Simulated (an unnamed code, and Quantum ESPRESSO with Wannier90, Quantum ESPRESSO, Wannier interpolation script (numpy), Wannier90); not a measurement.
# MnPd: Hall conductivities by two programs

The same cell of MnPd goes through two programs. Which numbers are robust?

Method: PBE, plane waves, spinors with spin–orbit coupling; Wannier interpolation on the unnamed code's states, and Quantum ESPRESSO with Wannier90.

Report form: the programs' logs are mostly left out.

In doubt: a PseudoDojo file used here is known to give poor structures and forces (steps 5, 6, 7, 8, 9), which bears on pressures, cells, forces and phonons.

### 1. The starting structure

The structure is tetragonal, space group P4/mmm (No. 123). Conventional cell: a = 2.877 Å, b = 2.877 Å, c = 3.585 Å, α = 90.00°, β = 90.00°, γ = 90.00°. Nearest to Mn lie 8 Pd at 2.71 Å and 4 Mn at 2.88 Å. Nearest to Pd lie 8 Mn at 2.71 Å and 4 Pd at 2.88 Å. Farther neighbours are not listed.

The cell is taken from the Crystallography Open Database. 

### 2. Self-consistent run, the unnamed code

Anomalous and spin Hall currents need spin–orbit coupling here, so the states are spinors from the start. The run fixes the density and the energy scale for the windows of the Wannier step. With the coupling on, the direction of the moments lowers the symmetry and decides which components may be finite. A path through the zone is solved too, as a test for the model.

Starting order: parallel moments, majority spin along (0.00, 0.00, 1.00).

File input.yaml:

```yaml
crystal:
  lattice:
    - [2.877, 0.0, 0.0]
    - [0.0, 2.877, 0.0]
    - [0.0, 0.0, 3.585]
  atoms:
    - { symbol: Mn, position: [0.0, 0.0, 0.0], spin: 3.5, spin_axis: [0.0, 0.0, 1.0] }
    - { symbol: Pd, position: [0.5, 0.5, 0.5] }
kpoints:
  mp_grid: { grid: [7, 7, 6] }
  band_path:
    path:
      - [0.0, 0.0, 0.0]
      - [0.0, 0.5, 0.0]
      - [0.5, 0.5, 0.0]
      - [0.0, 0.0, 0.0]
      - [0.0, 0.0, 0.5]
      - [0.0, 0.5, 0.5]
    npoints: 15
scf:
  occupations: { method: fermi_dirac, width: 0.05 }
  n_extra_bands: 21
  max_iter: 120
hamiltonian:
  xc: pbe
  pseudopotentials: { kind: nc_fr }
magnetization:
  noncollinear: true
  spin_orbit: true
basis:
  ecutwfc: 1040.0
output:
  write_bands: true
  eigenvalues: true
checkpoint:
  write: ck
```

Command:

```bash
$ dft run input.yaml --threads 2 --pin off --max-ram 6144MiB --backend cpu --events-out ev --progress --plain --runs-dir out
```

Wall time 51 s (2 threads of Arm Neoverse V2, shared host); peak memory 0.66 GiB; 1.7 min of CPU time.

This step gave:

| Quantity | Value |
| --- | --- |
| Fermi energy | 17.51 eV |
| magnetization | 4.390 μB |

The run ends ferromagnetic, in the typed pattern.

The cutoff lies under the one recommended for these potentials, to save time; total energies need not be converged at it.

### 3. Wannier functions

Hall sums need up to millions of k-points, far too many to solve directly. Wannier functions carry the Hamiltonian from a coarse mesh to any point. States in the frozen window are kept exactly on the mesh, and the wide outer window gives the s and p orbitals states to project on.

Trial orbitals: Mn 4s, Mn 4p, Mn 3d, Pd 5s, Pd 5p and Pd 4d (36 spinor functions). The windows are counted from the Fermi energy of the run before: outer to 41.2 eV above it, frozen to 3.0 eV.

input.yaml, the sections that differ from step 2:

```yaml
kpoints:
  mp_grid: { grid: [7, 7, 6] }
checkpoint:
  read: ck
  post_process_only: true
output:
  wannier:
    kmesh: [5, 5, 4]
    projections:
      - { species: Mn, l: s, shell: 4 }
      - { species: Mn, l: p, shell: 4 }
      - { species: Mn, l: d, shell: 3 }
      - { species: Pd, l: s, shell: 5 }
      - { species: Pd, l: p, shell: 5 }
      - { species: Pd, l: d, shell: 4 }
    seedname: w
    disentanglement:
      window: [9.36, 58.71]
      frozen_window: [9.36, 20.51]
      conv_tol: 1.0e-07
      mix: 1.0
    minimise: true
    conv_tol: 1.0e-05
    max_iter: 1500
    write_tb: true
    ahc: { kmesh: [15, 15, 12], sigma_tolerance_s_per_cm: 25.0 }
# crystal, scf, hamiltonian, magnetization, basis: as in step 2
```

Elapsed: 2.4 min, on 2 threads; peak memory 1.4 GiB.

Read from the output:

```yaml
gauge_invariant_spread: 24.88 Å²
total_spread: 31.16 Å²
line_searches_of_the_spread: 55
subspace_iterations: 95
mean_miss_of_frozen_states_between_mesh_points: 0.004667 eV
```

The run warns that some states missed the solver's threshold; the test on the path below shows whether that reached the model.

### 4. Berry-phase sums

The Berry curvature peaks sharply where spin–orbit coupling splits states near the Fermi energy, so the sum is repeated on finer meshes, and a temperature smooths the occupation step.

A script picks the subspace from the projections, lowers the spread by a short descent, and takes spin and orbital operators from the orthonormalised projections. Pairs of states closer than 0.02 eV are damped in the spin and orbital sums (the key broadening serves the optics alone). Meshes are rounded to multiples of the Wannier mesh, and the results are averaged over the point group, which imposes its zeros and equalities. The tops of the windows are set anew from the energies on the Wannier mesh. Vectors are given as (σ_yz, σ_zx, σ_xy). The axis is that of the majority spin, which the programs print as a positive magnetization (up less down electrons); the magnetic moment of electrons points against their spin, so papers that count along it give the other sign.

File berry.in:

```
seed = w
model = projections
fermi_energy = 17.50622
temperature = 100
threads = 2
electrons = 17
moments = 0.000 0.000 3.690  -0.000 0.000 0.365
meshes = 20 20 16  40 40 32  60 60 48
reduce_mesh = true
outer_window = 9.36 57.70
frozen_window = 9.36 20.51
subspace_iterations = 15
spread_steps = 150
start = atomic
broadening = 0.2
plane = -0.5 -0.0 -0.5  1 0 0  0 0 1
plane_points = 61
node_window = 0.2
node_mesh = 14
tight_binding_limit = true
bands_file = bands.tsv
path = 0 0 0  0 0.5 0  0.5 0.5 0  0 0 0  0 0 0.5  0 0.5 0.5
check_window = 1.5
```

Command:

```bash
$ python berry.py berry.in
```

Run time: 74 s. Hardware: 2 threads; peak memory 0.43 GiB.

The model follows the run's bands within 1.5 eV of the Fermi energy to 17 meV r.m.s. and 147 meV at worst, inside the 50 and 400 meV that were set as limits.

On the meshes from coarse to fine the Hall conductivity along the spin axis at 100 K reads -452, -309 and -295 S/cm. The last step changes it by about 5 %.

On the meshes from coarse to fine the spin Hall component z:xy at 100 K reads 30, 13 and -2 (hbar/e) S/cm. The value is small, and the last step changes it by about 15.

T = 100 K, mesh [60, 60, 48]. The anomalous Hall conductivity, xy by shift of the Fermi energy, zero at the neutral filling:

shift of the Fermi energy (eV), anomalous Hall conductivity, xy (S/cm) and a bar from the least value:
```
    -1.50      -1077 ################
    -1.35      -2654 
    -1.20      -2400 ###
    -1.05      -1432 #############
    -0.95      -1275 ##############
    -0.80       -722 ####################
    -0.65       -206 #########################
    -0.50       -744 ####################
    -0.35       -342 ########################
    -0.20       -333 ########################
    -0.05       -824 ###################
     0.00       -296 ########################
     0.05       -118 ##########################
     0.20       -458 #######################
     0.35       -397 #######################
     0.50       -449 #######################
     0.65       -687 ####################
     0.80        256 ##############################
     0.95       -141 ##########################
     1.05       -258 #########################
     1.20       -135 ##########################
     1.35       -126 ##########################
     1.50       -261 #########################
```

T = 100 K, mesh [60, 60, 48]. Table of spin Hall conductivity, z:xy by shift of the Fermi energy, zero at the neutral filling:

shift of the Fermi energy (eV), spin Hall conductivity, z:xy ((hbar/e) S/cm) and a bar from the least value:
```
    -1.50        578 ##################
    -1.40        809 ########################
    -1.30       1014 ##############################
    -1.20        861 ##########################
    -1.10        819 #########################
    -1.00        949 ############################
    -0.90        743 #######################
    -0.80        547 #################
    -0.65        271 ##########
    -0.55        224 ########
    -0.45        155 #######
    -0.35         72 ####
    -0.25         69 ####
    -0.15         28 ###
    -0.05          5 ###
     0.00         -2 ##
     0.05        -31 ##
     0.15          2 ##
     0.25        -28 ##
     0.35          4 ##
     0.45         48 ####
     0.55         -3 ##
     0.65        -87 
     0.80        321 ###########
     0.90        399 #############
     1.00         66 ####
     1.10         93 #####
     1.20         -8 ##
     1.30         -6 ##
     1.40        119 ######
     1.50         18 ###
```

### 5. The state with spin–orbit coupling, Quantum ESPRESSO

The second program starts from the same cell and the same pattern of moments (typed as fractions of the valence charge, somewhat larger).

Starting order: parallel moments, majority spin along (0.00, 0.00, 1.00).

File scf.in:

```
&control
  calculation = 'scf', prefix = 'w', outdir = './tmp', pseudo_dir = './pseudo'
/
&system
  ibrav = 0, nat = 2, ntyp = 2
  ecutwfc = 82
  occupations = 'smearing', smearing = 'fd', degauss = 0.003675
  nbnd = 55
  noncolin = .true., lspinorb = .true.
  starting_magnetization(1) = 0.350, angle1(1) = 0.0000, angle2(1) = 0.0000
/
&electrons
  conv_thr = 1e-09, mixing_beta = 0.4, mixing_mode = 'plain', electron_maxstep = 100
/
CELL_PARAMETERS angstrom
 2.87700000 0.00000000 0.00000000
 0.00000000 2.87700000 0.00000000
 0.00000000 0.00000000 3.58500000
ATOMIC_SPECIES
 Mn 1.0 Mn.upf
 Pd 1.0 Pd.upf
ATOMIC_POSITIONS crystal
 Mn 0.00000000 0.00000000 0.00000000
 Pd 0.50000000 0.50000000 0.50000000
K_POINTS automatic
 7 7 6 0 0 0
```

Command:

```bash
$ OMP_NUM_THREADS=1 mpirun -n 2 pw.x -nk 2 -in scf.in > scf.out
```

Read from the output:

* Fermi energy: 17.51 eV
* magnetization: 0, 0, 4.39 μB
* absolute magnetization: 4.49 μB

The run ends ferromagnetic, in the typed pattern.

### 6. Non-self-consistent run

This interface needs every point of a uniform mesh, without symmetry, and many empty states for the outer window.

File nscf.in:

```
&control
  calculation = 'nscf', prefix = 'w', outdir = './tmp', pseudo_dir = './pseudo', verbosity = 'low'
/
&system
  ibrav = 0, nat = 2, ntyp = 2
  ecutwfc = 82
  occupations = 'smearing', smearing = 'fd', degauss = 0.003675
  nbnd = 90
  noncolin = .true., lspinorb = .true.
  starting_magnetization(1) = 0.350, angle1(1) = 0.0000, angle2(1) = 0.0000
  nosym = .true., noinv = .true.
/
&electrons
  conv_thr = 1e-09, mixing_beta = 0.4, mixing_mode = 'plain', electron_maxstep = 100, diago_full_acc = .true.
/
CELL_PARAMETERS angstrom
 2.87700000 0.00000000 0.00000000
 0.00000000 2.87700000 0.00000000
 0.00000000 0.00000000 3.58500000
ATOMIC_SPECIES
 Mn 1.0 Mn.upf
 Pd 1.0 Pd.upf
ATOMIC_POSITIONS crystal
 Mn 0.00000000 0.00000000 0.00000000
 Pd 0.50000000 0.50000000 0.50000000
K_POINTS crystal
100
 0.0000000000 0.0000000000 0.0000000000 0.01000000
 0.0000000000 0.0000000000 0.2500000000 0.01000000
 0.0000000000 0.0000000000 0.5000000000 0.01000000
 ... (the rest of the uniform mesh)
```

Command:

```bash
$ OMP_NUM_THREADS=1 mpirun -n 2 pw.x -nk 2 -in nscf.in > nscf.out
```

### 7. Overlaps, projections and spin matrices

Overlaps between neighbouring points give spreads and the position operator; the spin matrices serve the spin current.

File pw2wan.in:

```
&inputpp
  outdir = './tmp', prefix = 'w', seedname = 'w'
  write_mmn = .true., write_amn = .true., write_spn = .true., spn_formatted = .true.
/
```

Command:

```bash
$ OMP_NUM_THREADS=1 mpirun -n 2 pw2wannier90.x -in pw2wan.in > pw2wannier90.out
```

### 8. Wannier90

The subspace is chosen for smoothness across the zone with the frozen states kept; with no localisation steps the functions are the projections of the trial orbitals on that subspace.

File w.win:

```
num_wann = 36
num_bands = 74
exclude_bands = 1-16
dis_win_max = 61.93
dis_froz_max = 20.51
dis_num_iter = 100
dis_conv_tol = 1e-7
dis_mix_ratio = 0.8
num_iter = 0
conv_tol = 1e-6
conv_window = 4
num_print_cycles = 50
guiding_centres = true
spinors = true
spn_formatted = true
write_u_matrices = true
begin projections
f=0.000000,0.000000,0.000000:s;p;d
f=0.500000,0.500000,0.500000:s;p;d
end projections
begin unit_cell_cart
ang
 2.87700000 0.00000000 0.00000000
 0.00000000 2.87700000 0.00000000
 0.00000000 0.00000000 3.58500000
end unit_cell_cart
begin atoms_frac
Mn 0.00000000 0.00000000 0.00000000
Pd 0.50000000 0.50000000 0.50000000
end atoms_frac
mp_grid = 5 5 4
begin kpoints
 0.0000000000 0.0000000000 0.0000000000
 0.0000000000 0.0000000000 0.2500000000
 0.0000000000 0.0000000000 0.5000000000
 ... (the rest of the uniform mesh)
end kpoints
```

Command:

```bash
$ OMP_NUM_THREADS=1 mpirun -n 2 wannier90.x w > wannier90.out
```

Read from the output:

```
gauge-invariant spread : 23.87 Å²
diagonal spread        : 4.44e-5 Å²
off-diagonal spread    : 18.16 Å²
total spread           : 42.03 Å²
```

Interpolated by postw90 (geninterp) along a path through the zone, the model misses the run's bands near the Fermi energy by 18 meV r.m.s. (78 meV at most).

### 9. Interpolation on dense meshes

The same sums are made on Wannier90's model.

A script takes Wannier90's subspace and gauge as they are, with no iterations of its own, and reads the exact spin matrices. Pairs of states closer than 0.02 eV are damped in the spin and orbital sums (the key broadening serves the optics alone). Meshes are rounded to multiples of the Wannier mesh, and the results are averaged over the point group, which imposes its zeros and equalities. The key l_leaves_out drops the listed p shells from the orbital operator. Vectors are given as (σ_yz, σ_zx, σ_xy). The axis is that of the majority spin, which the programs print as a positive magnetization (up less down electrons); the magnetic moment of electrons points against their spin, so papers that count along it give the other sign.

File berry.in:

```
seed = w
model = wannier90
reduce_mesh = true
fermi_energy = 17.50577
temperature = 100
threads = 2
electrons = 17
moments = 0.000 0.000 3.942  -0.000 0.000 0.348
meshes = 20 20 16  40 40 32  60 60 48
outer_window = 9.31 61.93
frozen_window = 9.31 20.51
l_leaves_out = 2 5  # p shells of the metals
broadening = 0.2
plane = -0.5 -0.5 -0.0  1 0 0  0 1 0
plane_points = 61
node_window = 0.2
node_mesh = 14
```

Command:

```bash
$ python berry.py berry.in
```

Run time: 68 s. Hardware: 2 threads; peak memory 0.45 GiB; 2 min of CPU time.

The model follows the run's bands within 1.5 eV of the Fermi energy to 18 meV r.m.s. and 78 meV at worst, inside the 50 and 400 meV that were set as limits.

On the meshes from coarse to fine the Hall conductivity along the spin axis at 100 K reads -304, -247 and -261 S/cm. The last step changes it by about 6 %.

On the meshes from coarse to fine the spin Hall component z:xy at 100 K reads 26, -11 and 4 (hbar/e) S/cm. The value is small, and the last step changes it by about 15.

### 10. The two chains compared

Potentials: norm-conserving in the unnamed code, norm-conserving in Quantum ESPRESSO (the same PseudoDojo files). Cutoffs 1040 and 1115.7 eV, self-consistent meshes 7×7×6 and 7×7×6, smearing 0.05 and 0.05 eV.

| quantity | unnamed code | Quantum ESPRESSO |
| --- | --- | --- |
| Hall conductivity along the spin axis (S/cm) | -295 | -261 |
| spin Hall conductivity ((hbar/e) S/cm) | -2 | 4 |
| miss along the path near the Fermi energy, r.m.s. (eV) | 0.01706 | 0.0185 |

The runs together. Anomalous Hall conductivity against shift of the Fermi energy, zero at the neutral filling:

| shift of the Fermi energy (eV) | unnamed code (S/cm) | Quantum ESPRESSO (S/cm) |
| --- | --- | --- |
| -1.50 | -1077 | -1098 |
| -1.40 | -667 | -2528 |
| -1.30 | -2982 | -2962 |
| -1.20 | -2400 | -2458 |
| -1.10 | -1504 | -1559 |
| -1.00 | -1429 | -1507 |
| -0.90 | -1077 | -1052 |
| -0.80 | -722 | -548 |
| -0.65 | -206 | -182 |
| -0.55 | -269 | -308 |
| -0.45 | -250 | -142 |
| -0.35 | -342 | -315 |
| -0.25 | -261 | 873 |
| -0.15 | -354 | -342 |
| -0.05 | -824 | -468 |
| 0.00 | -296 | -261 |
| 0.05 | -118 | -102 |
| 0.15 | -297 | -307 |
| 0.25 | -132 | -231 |
| 0.35 | -397 | -422 |
| 0.45 | -449 | -399 |
| 0.55 | -593 | -462 |
| 0.65 | -687 | -668 |
| 0.80 | 256 | 82.1 |
| 0.90 | 210 | 285 |
| 1.00 | -302 | -251 |
| 1.10 | -562 | -403 |
| 1.20 | -135 | -90.6 |
| 1.30 | -154 | 89.5 |
| 1.40 | -452 | -135 |
| 1.50 | -261 | -240 |

### 11. By hand

The volume an atom is 14.84 Å³, and its cube root, d = 2.46 Å, serves as a length scale. One conductance quantum over that length gives (e²/h)/d = 3.874×10⁻⁵ S / 2.46×10⁻⁸ cm = 1575 S/cm. The computed -261 S/cm is -0.17 of that. For a sample with a resistivity of 50 μΩ cm (σ = 2×10⁴ S/cm, a value assumed for the example) the Hall angle would be -261/20000 = -1.3 %.

### 12. Outcome

```
Hall conductivity along the spin axis, unnamed          : -295 S/cm
Hall conductivity along the spin axis, Quantum ESPRESSO : -261 S/cm
spin Hall conductivity, unnamed                         : -2 (hbar/e) S/cm
spin Hall conductivity, Quantum ESPRESSO                : 4 (hbar/e) S/cm
```

In words: The Hall conductivities, -295 and -261, differ by 12 % of the larger. At the Fermi energy the spin Hall values are small in both programs, -2 and 4. In doubt for the unnamed code: the Hall value (on a common mesh another Wannier model of this state gives 68.3 against -309 for one component) and the spin Hall value (its sign changes between the meshes; on the coarsest mesh the averaging over the point group removed a part that isn't small against it). A shift of the Fermi energy by ±0.1 eV moves the largest component of the unnamed-code model between -824 and -118 S/cm, so doping, disorder or another functional can change it much. The curve is so steep there that the model's miss of 17 meV alone stands for about 120 S/cm. In doubt for Quantum ESPRESSO: the spin Hall value (its sign changes between the meshes; on the coarsest mesh the averaging over the point group removed a part that isn't small against it). Over the scan the two curves (xy) lie furthest apart at a shift of -1.40 eV (-667 against -2528), which is 60 % of the larger curve's peak; it is a single point of the scan and may be an artefact of the mesh. Both models are summed by one script on like meshes, so this tests the states and the Wannier functions, not the sum. The spin operators differ too: projected for the unnamed code, exact for Quantum ESPRESSO. postw90, at 0 K, on coarse meshes and at the typed Fermi energy, gives a Hall vector of (0, 0, -277) S/cm on 15×15×12; sums at 0 K on such meshes scatter, so these are rough checks. The self-consistent runs give net moments of 4.39 and 4.39 μB a cell. In the results only the spin Hall component with the spin along the moments is given; where spin–orbit splittings are small, it also hangs on the damping of close pairs (0.02 eV here). Only the intrinsic part is computed; wherever there are carriers, scattering adds side-jump and skew parts of either sign. The typed magnetic state was kept; it was not shown to be the lowest, and a real sample may order otherwise.

[Logs and program files are shortened in this print: banners, set-up blocks, solver, clock and traceback lines can be left out without a mark of their own.]

[Logs are printed without paths, hosts, clocks, repeated set-up lines and the standing remarks that a program may print on its own settings, such as how far it seeks lower states.]

[Hosts, paths, dates, database ids (printed as entryN), source tags and the programs' standing remarks are cut or masked in the printed files.]

[Where a cell is said to come from a database of computed structures, the database is the Materials Project.]

[Lattice constants of own cells that a recipe calls measured were typed without a cited source.]

[This study's Quantum ESPRESSO runs used version 7.5.]
